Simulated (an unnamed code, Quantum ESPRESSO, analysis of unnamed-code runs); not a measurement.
# Preparing BN (P6_3mc) as a host crystal, part 3 of 3

Before any defect goes in: BN (P6_3mc) at rest, and how it screens a charge.

unnamed code; plane-wave PAW DFT, LDA; relaxation of the host's cell and atoms (the session's first sound run).

So far. Step 3 (Dielectric tensors of the host): The principal values of the electronic dielectric tensor are 4.57, 4.57 and 4.73. The principal values of the static dielectric tensor are 6.55, 6.55 and 7.07.

### Step 5. Defect free supercell relaxed from displaced atoms

This step: plane-wave PAW DFT, LDA; relaxation of the defect-free supercell from random displacements, a test of the host's stability (unnamed code).

pristine.rattled/input.yaml

```yaml
crystal:
  lattice:
    - [-7.5696788105, 4.3703560989, 8.3503167952]
    - [7.5696788105, -4.3703560989, 8.3503167952]
    - [2.5232262702, 4.3703560989, -8.3503167952]
  atoms:
    - { symbol: B, position: [0.1668673334, 0.083534, 0.25] }
    - { symbol: B, position: [0.1668673334, 0.333534, 0.0] }
    - { symbol: B, position: [0.4168673334, 0.083534, 0.0] }
    - { symbol: B, position: [0.4168673334, 0.333534, 0.25] }
    - { symbol: B, position: [0.208534, 0.0418673334, 0.0] }
    - { symbol: B, position: [0.208534, 0.2918673334, 0.25] }
    - { symbol: B, position: [0.458534, 0.0418673334, 0.25] }
    - { symbol: B, position: [0.458534, 0.2918673334, 0.0] }
    - { symbol: "N", position: [0.010466, 0.1771326666, 0.0] }
    - { symbol: "N", position: [0.010466, 0.4271326666, 0.25] }
    - { symbol: "N", position: [0.260466, 0.1771326666, 0.25] }
    - { symbol: "N", position: [0.260466, 0.4271326666, 0.0] }
    - { symbol: "N", position: [0.0521326666, 0.135466, 0.25] }
    - { symbol: "N", position: [0.0521326666, 0.385466, 0.0] }
    - { symbol: "N", position: [0.3021326666, 0.135466, 0.0] }
    - { symbol: "N", position: [0.3021326666, 0.385466, 0.25] }
    - { symbol: B, position: [0.1668673334, 0.083534, 0.75] }
    - { symbol: B, position: [0.1668673334, 0.333534, 0.5] }
    - { symbol: B, position: [0.4168673334, 0.083534, 0.5] }
    - { symbol: B, position: [0.4168673334, 0.333534, 0.75] }
    - { symbol: B, position: [0.208534, 0.0418673334, 0.5] }
    - { symbol: B, position: [0.208534, 0.2918673334, 0.75] }
    - { symbol: B, position: [0.458534, 0.0418673334, 0.75] }
    - { symbol: B, position: [0.458534, 0.2918673334, 0.5] }
    - { symbol: "N", position: [0.010466, 0.1771326666, 0.5] }
    - { symbol: "N", position: [0.010466, 0.4271326666, 0.75] }
    - { symbol: "N", position: [0.260466, 0.1771326666, 0.75] }
    - { symbol: "N", position: [0.260466, 0.4271326666, 0.5] }
    - { symbol: "N", position: [0.0521326666, 0.135466, 0.75] }
    - { symbol: "N", position: [0.0521326666, 0.385466, 0.5] }
    - { symbol: "N", position: [0.3021326666, 0.135466, 0.5] }
    - { symbol: "N", position: [0.3021326666, 0.385466, 0.75] }
    - { symbol: B, position: [0.1668673334, 0.583534, 0.25] }
    - { symbol: B, position: [0.1668673334, 0.833534, 0.0] }
    - { symbol: B, position: [0.4168673334, 0.583534, 0.0] }
    - { symbol: B, position: [0.4168673334, 0.833534, 0.25] }
    - { symbol: B, position: [0.208534, 0.5418673334, 0.0] }
    - { symbol: B, position: [0.208534, 0.7918673334, 0.25] }
    - { symbol: B, position: [0.458534, 0.5418673334, 0.25] }
    - { symbol: B, position: [0.458534, 0.7918673334, 0.0] }
    - { symbol: "N", position: [0.010466, 0.6771326666, 0.0] }
    - { symbol: "N", position: [0.010466, 0.9271326666, 0.25] }
    - { symbol: "N", position: [0.260466, 0.6771326666, 0.25] }
    - { symbol: "N", position: [0.260466, 0.9271326666, 0.0] }
    - { symbol: "N", position: [0.0521326666, 0.635466, 0.25] }
    - { symbol: "N", position: [0.0521326666, 0.885466, 0.0] }
    - { symbol: "N", position: [0.3021326666, 0.635466, 0.0] }
    - { symbol: "N", position: [0.3021326666, 0.885466, 0.25] }
    - { symbol: B, position: [0.1668673334, 0.583534, 0.75] }
    - { symbol: B, position: [0.1668673334, 0.833534, 0.5] }
    - { symbol: B, position: [0.4168673334, 0.583534, 0.5] }
    - { symbol: B, position: [0.4168673334, 0.833534, 0.75] }
    - { symbol: B, position: [0.208534, 0.5418673334, 0.5] }
    - { symbol: B, position: [0.208534, 0.7918673334, 0.75] }
    - { symbol: B, position: [0.458534, 0.5418673334, 0.75] }
    - { symbol: B, position: [0.458534, 0.7918673334, 0.5] }
    - { symbol: "N", position: [0.010466, 0.6771326666, 0.5] }
    - { symbol: "N", position: [0.010466, 0.9271326666, 0.75] }
    - { symbol: "N", position: [0.260466, 0.6771326666, 0.75] }
    - { symbol: "N", position: [0.260466, 0.9271326666, 0.5] }
    - { symbol: "N", position: [0.0521326666, 0.635466, 0.75] }
    - { symbol: "N", position: [0.0521326666, 0.885466, 0.5] }
    - { symbol: "N", position: [0.3021326666, 0.635466, 0.5] }
    - { symbol: "N", position: [0.3021326666, 0.885466, 0.75] }
    - { symbol: B, position: [0.6668673334, 0.083534, 0.25] }
    - { symbol: B, position: [0.6668673334, 0.333534, 0.0] }
    - { symbol: B, position: [0.9168673334, 0.083534, 0.0] }
    - { symbol: B, position: [0.9168673334, 0.333534, 0.25] }
    - { symbol: B, position: [0.708534, 0.0418673334, 0.0] }
    - { symbol: B, position: [0.708534, 0.2918673334, 0.25] }
    - { symbol: B, position: [0.958534, 0.0418673334, 0.25] }
    - { symbol: B, position: [0.958534, 0.2918673334, 0.0] }
    - { symbol: "N", position: [0.510466, 0.1771326666, 0.0] }
    - { symbol: "N", position: [0.510466, 0.4271326666, 0.25] }
    - { symbol: "N", position: [0.760466, 0.1771326666, 0.25] }
    - { symbol: "N", position: [0.760466, 0.4271326666, 0.0] }
    - { symbol: "N", position: [0.5521326666, 0.135466, 0.25] }
    - { symbol: "N", position: [0.5521326666, 0.385466, 0.0] }
    - { symbol: "N", position: [0.8021326666, 0.135466, 0.0] }
    - { symbol: "N", position: [0.8021326666, 0.385466, 0.25] }
    - { symbol: B, position: [0.6668673334, 0.083534, 0.75] }
    - { symbol: B, position: [0.6668673334, 0.333534, 0.5] }
    - { symbol: B, position: [0.9168673334, 0.083534, 0.5] }
    - { symbol: B, position: [0.9168673334, 0.333534, 0.75] }
    - { symbol: B, position: [0.708534, 0.0418673334, 0.5] }
    - { symbol: B, position: [0.708534, 0.2918673334, 0.75] }
    - { symbol: B, position: [0.958534, 0.0418673334, 0.75] }
    - { symbol: B, position: [0.958534, 0.2918673334, 0.5] }
    - { symbol: "N", position: [0.510466, 0.1771326666, 0.5] }
    - { symbol: "N", position: [0.510466, 0.4271326666, 0.75] }
    - { symbol: "N", position: [0.760466, 0.1771326666, 0.75] }
    - { symbol: "N", position: [0.760466, 0.4271326666, 0.5] }
    - { symbol: "N", position: [0.5521326666, 0.135466, 0.75] }
    - { symbol: "N", position: [0.5521326666, 0.385466, 0.5] }
    - { symbol: "N", position: [0.8021326666, 0.135466, 0.5] }
    - { symbol: "N", position: [0.8021326666, 0.385466, 0.75] }
    - { symbol: B, position: [0.6668673334, 0.583534, 0.25] }
    - { symbol: B, position: [0.6668673334, 0.833534, 0.0] }
    - { symbol: B, position: [0.9168673334, 0.583534, 0.0] }
    - { symbol: B, position: [0.9168673334, 0.833534, 0.25] }
    - { symbol: B, position: [0.708534, 0.5418673334, 0.0] }
    - { symbol: B, position: [0.708534, 0.7918673334, 0.25] }
    - { symbol: B, position: [0.958534, 0.5418673334, 0.25] }
    - { symbol: B, position: [0.958534, 0.7918673334, 0.0] }
    - { symbol: "N", position: [0.510466, 0.6771326666, 0.0] }
    - { symbol: "N", position: [0.510466, 0.9271326666, 0.25] }
    - { symbol: "N", position: [0.760466, 0.6771326666, 0.25] }
    - { symbol: "N", position: [0.760466, 0.9271326666, 0.0] }
    - { symbol: "N", position: [0.5521326666, 0.635466, 0.25] }
    - { symbol: "N", position: [0.5521326666, 0.885466, 0.0] }
    - { symbol: "N", position: [0.8021326666, 0.635466, 0.0] }
    - { symbol: "N", position: [0.8021326666, 0.885466, 0.25] }
    - { symbol: B, position: [0.6668673334, 0.583534, 0.75] }
    - { symbol: B, position: [0.6668673334, 0.833534, 0.5] }
    - { symbol: B, position: [0.9168673334, 0.583534, 0.5] }
    - { symbol: B, position: [0.9168673334, 0.833534, 0.75] }
    - { symbol: B, position: [0.708534, 0.5418673334, 0.5] }
    - { symbol: B, position: [0.708534, 0.7918673334, 0.75] }
    - { symbol: B, position: [0.958534, 0.5418673334, 0.75] }
    - { symbol: B, position: [0.958534, 0.7918673334, 0.5] }
    - { symbol: "N", position: [0.510466, 0.6771326666, 0.5] }
    - { symbol: "N", position: [0.510466, 0.9271326666, 0.75] }
    - { symbol: "N", position: [0.760466, 0.6771326666, 0.75] }
    - { symbol: "N", position: [0.760466, 0.9271326666, 0.5] }
    - { symbol: "N", position: [0.5521326666, 0.635466, 0.75] }
    - { symbol: "N", position: [0.5521326666, 0.885466, 0.5] }
    - { symbol: "N", position: [0.8021326666, 0.635466, 0.5] }
    - { symbol: "N", position: [0.8021326666, 0.885466, 0.75] }
basis:
  ecutwfc: 420
  xc_grid: 2
hamiltonian:
  xc: lda
kpoints:
  mp_grid: { grid: [1, 1, 1], shift: [0.25, 0.25, 0.25] }
scf:
  occupations: { method: fermi_dirac, width: 0.01 }
  max_iter: 80
output:
  forces: true
relax:
  f_tol: 0.01
  max_steps: 120
  random_displacement: { amplitude: 0.08, seed: 6650 }
```

Started as:

```console
$ dft run input.yaml --threads 4 --pin off --max-ram 15073MiB --backend cpu --events-out ev --progress --plain --runs-dir out
```

Numbers of over 12 decimals in the logs are rounded to 6 here.

The program printed:

```text
[...]
Crystal: 128 atoms, lattice volume = 736.658 Å³
Basis set: ecut = 420 eV, 14419 PW (Γ), exchange–correlation on 162×162×144 points (8 copies of the dense FFT grid, shifted against one another)
Bands: 384, of which v1, the nominal top of the filled ones, is band 256 counted from 1 (255 counted from 0)
Symmetry: 1 space group operations
k-points: 1
[...]
SCF iter   1: F=—  HF=-33677.732097 eV  |F-HF|=—  |Δ(HF+E_count)|=         —  Δρ=1.12e-2  dr2=7.88e-1  ethr=1.77e-3  ⟨swp⟩=6.0  Hψ=1445  notcnv=0  defer=115
[...]
SCF iter   6: F=-33677.483757 eV  HF=-33677.483757 eV  |F-HF|=1.24e-7  |Δ(HF+E_count)|=   3.58e-6  Δρ=1.20e-5  dr2=6.41e-7  ethr=4.88e-10  ⟨swp⟩=2.0  Hψ=1139  notcnv=0
SCF 1 converged in 6 iterations: F = -33677.483757 eV  dr2 = 6.41e-7
[...]
relax step   1: F+E_penalty+E_count = -33677.48375704 eV  Δ(F+E_penalty+E_count) = +0.000e0 eV  max|allowed force component| = 5.536e0 eV/Å  Δτ_max = 0.0000 Å  (6 SCF iters, dr2 threshold 2.50e-6 eV, accepted)
[...]
relax step   2: F+E_penalty+E_count = -33688.66530546 eV  Δ(F+E_penalty+E_count) = -1.118e1 eV  max|allowed force component| = 2.654e0 eV/Å  Δτ_max = 0.0795 Å  (6 SCF iters, dr2 threshold 1.00e-4 eV, accepted)
relax step   3: F+E_penalty+E_count = -33692.54774681 eV  Δ(F+E_penalty+E_count) = -3.882e0 eV  max|allowed force component| = 4.307e-2 eV/Å  Δτ_max = 0.0692 Å  (6 SCF iters, dr2 threshold 1.00e-4 eV, accepted)
relax step   4: F+E_penalty+E_count = -33692.54774712 eV  Δ(F+E_penalty+E_count) = -3.076e-7 eV  max|allowed force component| = 4.306e-2 eV/Å  Δτ_max = 0.0000 Å  (3 SCF iters, accepted)
relax step   5: F+E_penalty+E_count = -33692.54887992 eV  Δ(F+E_penalty+E_count) = -1.133e-3 eV  max|allowed force component| = 9.488e-3 eV/Å  Δτ_max = 0.0019 Å  (5 SCF iters, dr2 threshold 1.16e-7 eV, accepted)
[...]
SCF iter   2: F=-33692.548880 eV  HF=-33692.548880 eV  |F-HF|=1.05e-9  |Δ(HF+E_count)|=   1.14e-9  Δρ=7.56e-7  dr2=3.32e-9  ethr=1.90e-12  ⟨swp⟩=2.0  Hψ=644  notcnv=0
SCF 6 converged in 2 iterations: F = -33692.548880 eV  dr2 = 3.32e-9
relax step   6: F+E_penalty+E_count = -33692.54887992 eV  Δ(F+E_penalty+E_count) = -1.768e-9 eV  max|allowed force component| = 9.488e-3 eV/Å  Δτ_max = 0.0000 Å  (2 SCF iters, accepted)
SCF converged after 2 iterations
Free energy (F): -33692.548880 eV
[...]
Internal energy: -33692.548880 eV  (E = F + TS)
E sigma→0 (E₀):  -33692.548880 eV
Fermi energy:    14.091271 eV
[...]
--- Forces (eV/Å), atoms counted from 1 ---
  atom   1  B     -0.00041436    -0.00139314    -0.00210952
  atom   2  B     -0.00513587     0.00353668     0.00203255
  atom   3  B      0.00075728    -0.00325564     0.00523659
  atom   4  B      0.00518286     0.00229625     0.00204796
  atom   5  B     -0.00203922     0.00385955    -0.00261454
  atom   6  B      0.00258582     0.00488120     0.00240200
  atom   7  B      0.00448310     0.00006368     0.00163943
  atom   8  B      0.00024716    -0.00884945     0.00756263
  atom   9  N     -0.00332994    -0.00301182    -0.00178106
  atom  10  N      0.00047343    -0.00509642    -0.00399866
  atom  11  N     -0.00463404     0.00122290    -0.00159929
  atom  12  N      0.00021885     0.00162218     0.00297478
  atom  13  N     -0.00121699     0.00592127     0.00105288
  atom  14  N      0.00588820     0.00248811    -0.00213750
  atom  15  N     -0.00184594    -0.00147282    -0.00209160
  atom  16  N      0.00020526     0.00010322    -0.00187176
  atom  17  B     -0.00266141     0.00050413    -0.00020363
  atom  18  B      0.00342845     0.00288146     0.00027746
  atom  19  B      0.00114269    -0.00283140    -0.00100662
  atom  20  B     -0.00431612    -0.00059804    -0.00315957
  atom  21  B     -0.00105343    -0.00160910     0.00170180
  atom  22  B      0.00173721    -0.00176383    -0.00124406
  atom  23  B      0.00075256     0.00112152     0.00355014
  atom  24  B     -0.00107359     0.00182833    -0.00333089
  atom  25  N      0.00311215     0.00436113     0.00948771
  atom  26  N     -0.00289067     0.00019188     0.00333223
  atom  27  N      0.00204621     0.00390560     0.00496566
  atom  28  N      0.00071173    -0.00095492    -0.00516459
  atom  29  N      0.00211654    -0.00192712     0.00188686
  atom  30  N     -0.00113742     0.00013883     0.00009395
  atom  31  N     -0.00191054     0.00467574    -0.00002787
  atom  32  N     -0.00019916    -0.00008864     0.00156282
  atom  33  B     -0.00387605    -0.00211974     0.00134355
  atom  34  B     -0.00258431    -0.00257085    -0.00281330
  atom  35  B      0.00223309     0.00223895    -0.00191530
  atom  36  B      0.00285104    -0.00552084    -0.00029168
  atom  37  B      0.00050869    -0.00054934     0.00407267
  atom  38  B     -0.00117305    -0.00099959     0.00302675
  atom  39  B     -0.00836614    -0.00419343     0.00776062
  atom  40  B      0.00024279    -0.00095700    -0.00608888
[...]
atom 117  B     -0.00200129    -0.00746229     0.00183718
  atom 118  B     -0.00090501    -0.00673856     0.00078287
  atom 119  B     -0.00326051     0.00465399     0.00163481
  atom 120  B      0.00326339     0.00063247     0.00395088
  atom 121  N      0.00072635     0.00227625    -0.00146530
  atom 122  N      0.00201592     0.00445559     0.00230067
  atom 123  N      0.00240714     0.00544356     0.00008298
  atom 124  N     -0.00432811    -0.00411462     0.00290340
  atom 125  N     -0.00674097    -0.00177690     0.00025310
  atom 126  N      0.00236036     0.00236652    -0.00267389
  atom 127  N      0.00558766     0.00420247    -0.00250157
  atom 128  N      0.00170858     0.00246221    -0.00315723
  max |Σ_I F_I| component: 3.45e-6 eV/Å
--- Relaxed structure (6 steps of the walk, 6 accepted, 0 SCFs on fresh bases) ---
  F+E_penalty+E_count = -33692.54887992 eV   max|allowed force component| = 9.488e-3 eV/Å
  atoms:
    - { symbol: B, position: [0.166510, 0.083155, 0.249247] }
    - { symbol: B, position: [0.166490, 0.333151, -0.000748] }
    - { symbol: B, position: [0.416510, 0.083138, -0.000740] }
    - { symbol: B, position: [0.416493, 0.333127, 0.249218] }
    - { symbol: B, position: [0.208044, 0.041610, -0.000764] }
    - { symbol: B, position: [0.208036, 0.291589, 0.249216] }
    - { symbol: B, position: [0.458055, 0.041579, 0.249229] }
    - { symbol: B, position: [0.458067, 0.291601, -0.000710] }
    - { symbol: N, position: [0.010079, 0.176712, -0.000732] }
    - { symbol: N, position: [0.010103, 0.426715, 0.249286] }
    - { symbol: N, position: [0.260066, 0.176712, 0.249248] }
    - { symbol: N, position: [0.260055, 0.426686, -0.000752] }
    - { symbol: N, position: [0.051579, 0.135145, 0.249217] }
    - { symbol: N, position: [0.051605, 0.385154, -0.000755] }
    - { symbol: N, position: [0.301610, 0.135169, -0.000741] }
    - { symbol: N, position: [0.301609, 0.385168, 0.249255] }
    - { symbol: B, position: [0.166504, 0.083153, 0.749258] }
    - { symbol: B, position: [0.166486, 0.333120, 0.499206] }
    - { symbol: B, position: [0.416526, 0.083157, 0.499254] }
    - { symbol: B, position: [0.416514, 0.333164, 0.749256] }
    - { symbol: B, position: [0.208054, 0.041601, 0.499256] }
    - { symbol: B, position: [0.208055, 0.291589, 0.749252] }
    - { symbol: B, position: [0.458051, 0.041593, 0.749242] }
    - { symbol: B, position: [0.458056, 0.291609, 0.499237] }
    - { symbol: N, position: [0.010041, 0.176666, 0.499228] }
    - { symbol: N, position: [0.010054, 0.426695, 0.749256] }
    - { symbol: N, position: [0.260051, 0.176676, 0.749235] }
    - { symbol: N, position: [0.260072, 0.426693, 0.499235] }
    - { symbol: N, position: [0.051606, 0.135157, 0.749261] }
    - { symbol: N, position: [0.051601, 0.385159, 0.499248] }
    - { symbol: N, position: [0.301594, 0.135163, 0.499232] }
    - { symbol: N, position: [0.301591, 0.385144, 0.749231] }
    - { symbol: B, position: [0.166528, 0.583166, 0.249295] }
    - { symbol: B, position: [0.166519, 0.833159, -0.000743] }
    - { symbol: B, position: [0.416498, 0.583128, -0.000777] }
    - { symbol: B, position: [0.416529, 0.833135, 0.249257] }
    - { symbol: B, position: [0.208042, 0.541586, -0.000752] }
    - { symbol: B, position: [0.208057, 0.791599, 0.249258] }
    - { symbol: B, position: [0.458055, 0.541620, 0.249307] }
    - { symbol: B, position: [0.458066, 0.791602, -0.000753] }
    - { symbol: N, position: [0.010056, 0.676686, -0.000763] }
    - { symbol: N, position: [0.010055, 0.926688, 0.249229] }
    - { symbol: N, position: [0.260084, 0.676702, 0.249273] }
    - { symbol: N, position: [0.260073, 0.926702, -0.000756] }
    - { symbol: N, position: [0.051630, 0.635173, 0.249293] }
    - { symbol: N, position: [0.051591, 0.885156, -0.000774] }
    - { symbol: N, position: [0.301593, 0.635136, -0.000778] }
    - { symbol: N, position: [0.301610, 0.885165, 0.249244] }
    - { symbol: B, position: [0.166506, 0.583143, 0.749237] }
    - { symbol: B, position: [0.166504, 0.833161, 0.499248] }
    - { symbol: B, position: [0.416524, 0.583162, 0.499289] }
    - { symbol: B, position: [0.416503, 0.833156, 0.749256] }
    - { symbol: B, position: [0.208077, 0.541608, 0.499270] }
    - { symbol: B, position: [0.208040, 0.791597, 0.749239] }
    - { symbol: B, position: [0.458032, 0.541588, 0.749220] }
    - { symbol: B, position: [0.458077, 0.791603, 0.499284] }
    - { symbol: N, position: [0.010073, 0.676705, 0.499268] }
    - { symbol: N, position: [0.010060, 0.926702, 0.749257] }
    - { symbol: N, position: [0.260065, 0.676681, 0.749237] }
    - { symbol: N, position: [0.260070, 0.926695, 0.499257] }
    - { symbol: N, position: [0.051586, 0.635142, 0.749213] }
    - { symbol: N, position: [0.051621, 0.885170, 0.499280] }
    - { symbol: N, position: [0.301636, 0.635173, 0.499284] }
    - { symbol: N, position: [0.301612, 0.885171, 0.749263] }
    - { symbol: B, position: [0.666521, 0.083138, 0.249257] }
    - { symbol: B, position: [0.666505, 0.333150, -0.000755] }
    - { symbol: B, position: [0.916514, 0.083152, -0.000749] }
    - { symbol: B, position: [0.916513, 0.333168, 0.249268] }
    - { symbol: B, position: [0.708088, 0.041607, -0.000716] }
    - { symbol: B, position: [0.708048, 0.291592, 0.249234] }
    - { symbol: B, position: [0.958067, 0.041588, 0.249269] }
    - { symbol: B, position: [0.958057, 0.291601, -0.000739] }
    - { symbol: N, position: [0.510070, 0.176702, -0.000750] }
    - { symbol: N, position: [0.510064, 0.426693, 0.249247] }
    - { symbol: N, position: [0.760056, 0.176689, 0.249239] }
    - { symbol: N, position: [0.760077, 0.426706, -0.000746] }
    - { symbol: N, position: [0.551599, 0.135155, 0.249230] }
    - { symbol: N, position: [0.551604, 0.385156, -0.000765] }
    - { symbol: N, position: [0.801635, 0.135181, -0.000715] }
    - { symbol: N, position: [0.801618, 0.385161, 0.249257] }
[...]
- { symbol: B, position: [0.708053, 0.541598, -0.000765] }
    - { symbol: B, position: [0.708061, 0.791595, 0.249257] }
    - { symbol: B, position: [0.958060, 0.541581, 0.249242] }
    - { symbol: B, position: [0.958061, 0.791592, -0.000749] }
[...]
- { symbol: N, position: [0.551620, 0.635171, 0.249272] }
    - { symbol: N, position: [0.551605, 0.885163, -0.000730] }
    - { symbol: N, position: [0.801609, 0.635159, -0.000743] }
    - { symbol: N, position: [0.801618, 0.885171, 0.249290] }
    - { symbol: B, position: [0.666504, 0.583111, 0.749212] }
    - { symbol: B, position: [0.666521, 0.833135, 0.499248] }
    - { symbol: B, position: [0.916502, 0.583146, 0.499243] }
    - { symbol: B, position: [0.916523, 0.833163, 0.749276] }
    - { symbol: B, position: [0.708074, 0.541613, 0.499285] }
    - { symbol: B, position: [0.708089, 0.791617, 0.749301] }
    - { symbol: B, position: [0.958032, 0.541596, 0.749232] }
    - { symbol: B, position: [0.958048, 0.791584, 0.499247] }
    - { symbol: N, position: [0.510085, 0.676707, 0.499280] }
    - { symbol: N, position: [0.510068, 0.926692, 0.749247] }
    - { symbol: N, position: [0.760060, 0.676681, 0.749228] }
    - { symbol: N, position: [0.760084, 0.926707, 0.499287] }
    - { symbol: N, position: [0.551613, 0.635170, 0.749275] }
    - { symbol: N, position: [0.551620, 0.885162, 0.499255] }
    - { symbol: N, position: [0.801599, 0.635147, 0.499225] }
    - { symbol: N, position: [0.801611, 0.885160, 0.749247] }
```

Run time: 68 s. Hardware: 4 threads of Arm Neoverse V1, shared host; peak memory 1.7 GiB; 4.3 min of CPU time.

Relaxation path:

```tsv
step	energy less that of the first step (eV)	largest force component (eV/Å)
1	0.0000	5.5358
2	-11.1815	2.6541
3	-15.0640	0.0431
4	-15.0640	0.0431
5	-15.0651	0.0095
6	-15.0651	0.0095
```

The relaxation ends 118 meV an atom lower than the displaced start, with a largest force component of 0.0095 eV/Å.

### Step 6. Outcome

- primitive cell vectors, lengths: 2.523, 2.523, 4.175 Å
- electronic dielectric constant: (4.57, 4.57, 4.73) along x, y and z
- static dielectric constant: (6.55, 6.55, 7.07) along x, y and z
- gap on the k-mesh of the response run (PBEsol): 5.10 eV
- symmetric supercell less the displaced and relaxed one: 0.004 eV

What this shows: Step 5: The energy fell by 15.065 eV from the randomly displaced start; the atoms end within 0.005 Å of the sites as typed, once the mean shift is taken out. The displaced cell ends within 0.01 eV of the symmetric one, so no lower structure shows in this supercell. The k-mesh can miss the band edges, so this gap is an upper bound at this level. All at zero temperature.

[Logs are printed without paths, hosts, clocks, repeated set-up lines and the standing remarks that a program may print on its own settings, such as how far it seeks lower states.]

[Hosts, paths, dates, database ids (printed as entryN), source tags and the programs' standing remarks are cut or masked in the printed files.]

[Runs of the host that timed out are not shown.]

[For some hosts the program warned that the k-mesh of the response run may be too coarse for force constants and the static dielectric constant; such warnings are not always shown.]

[This study's Quantum ESPRESSO runs used version 7.5.]
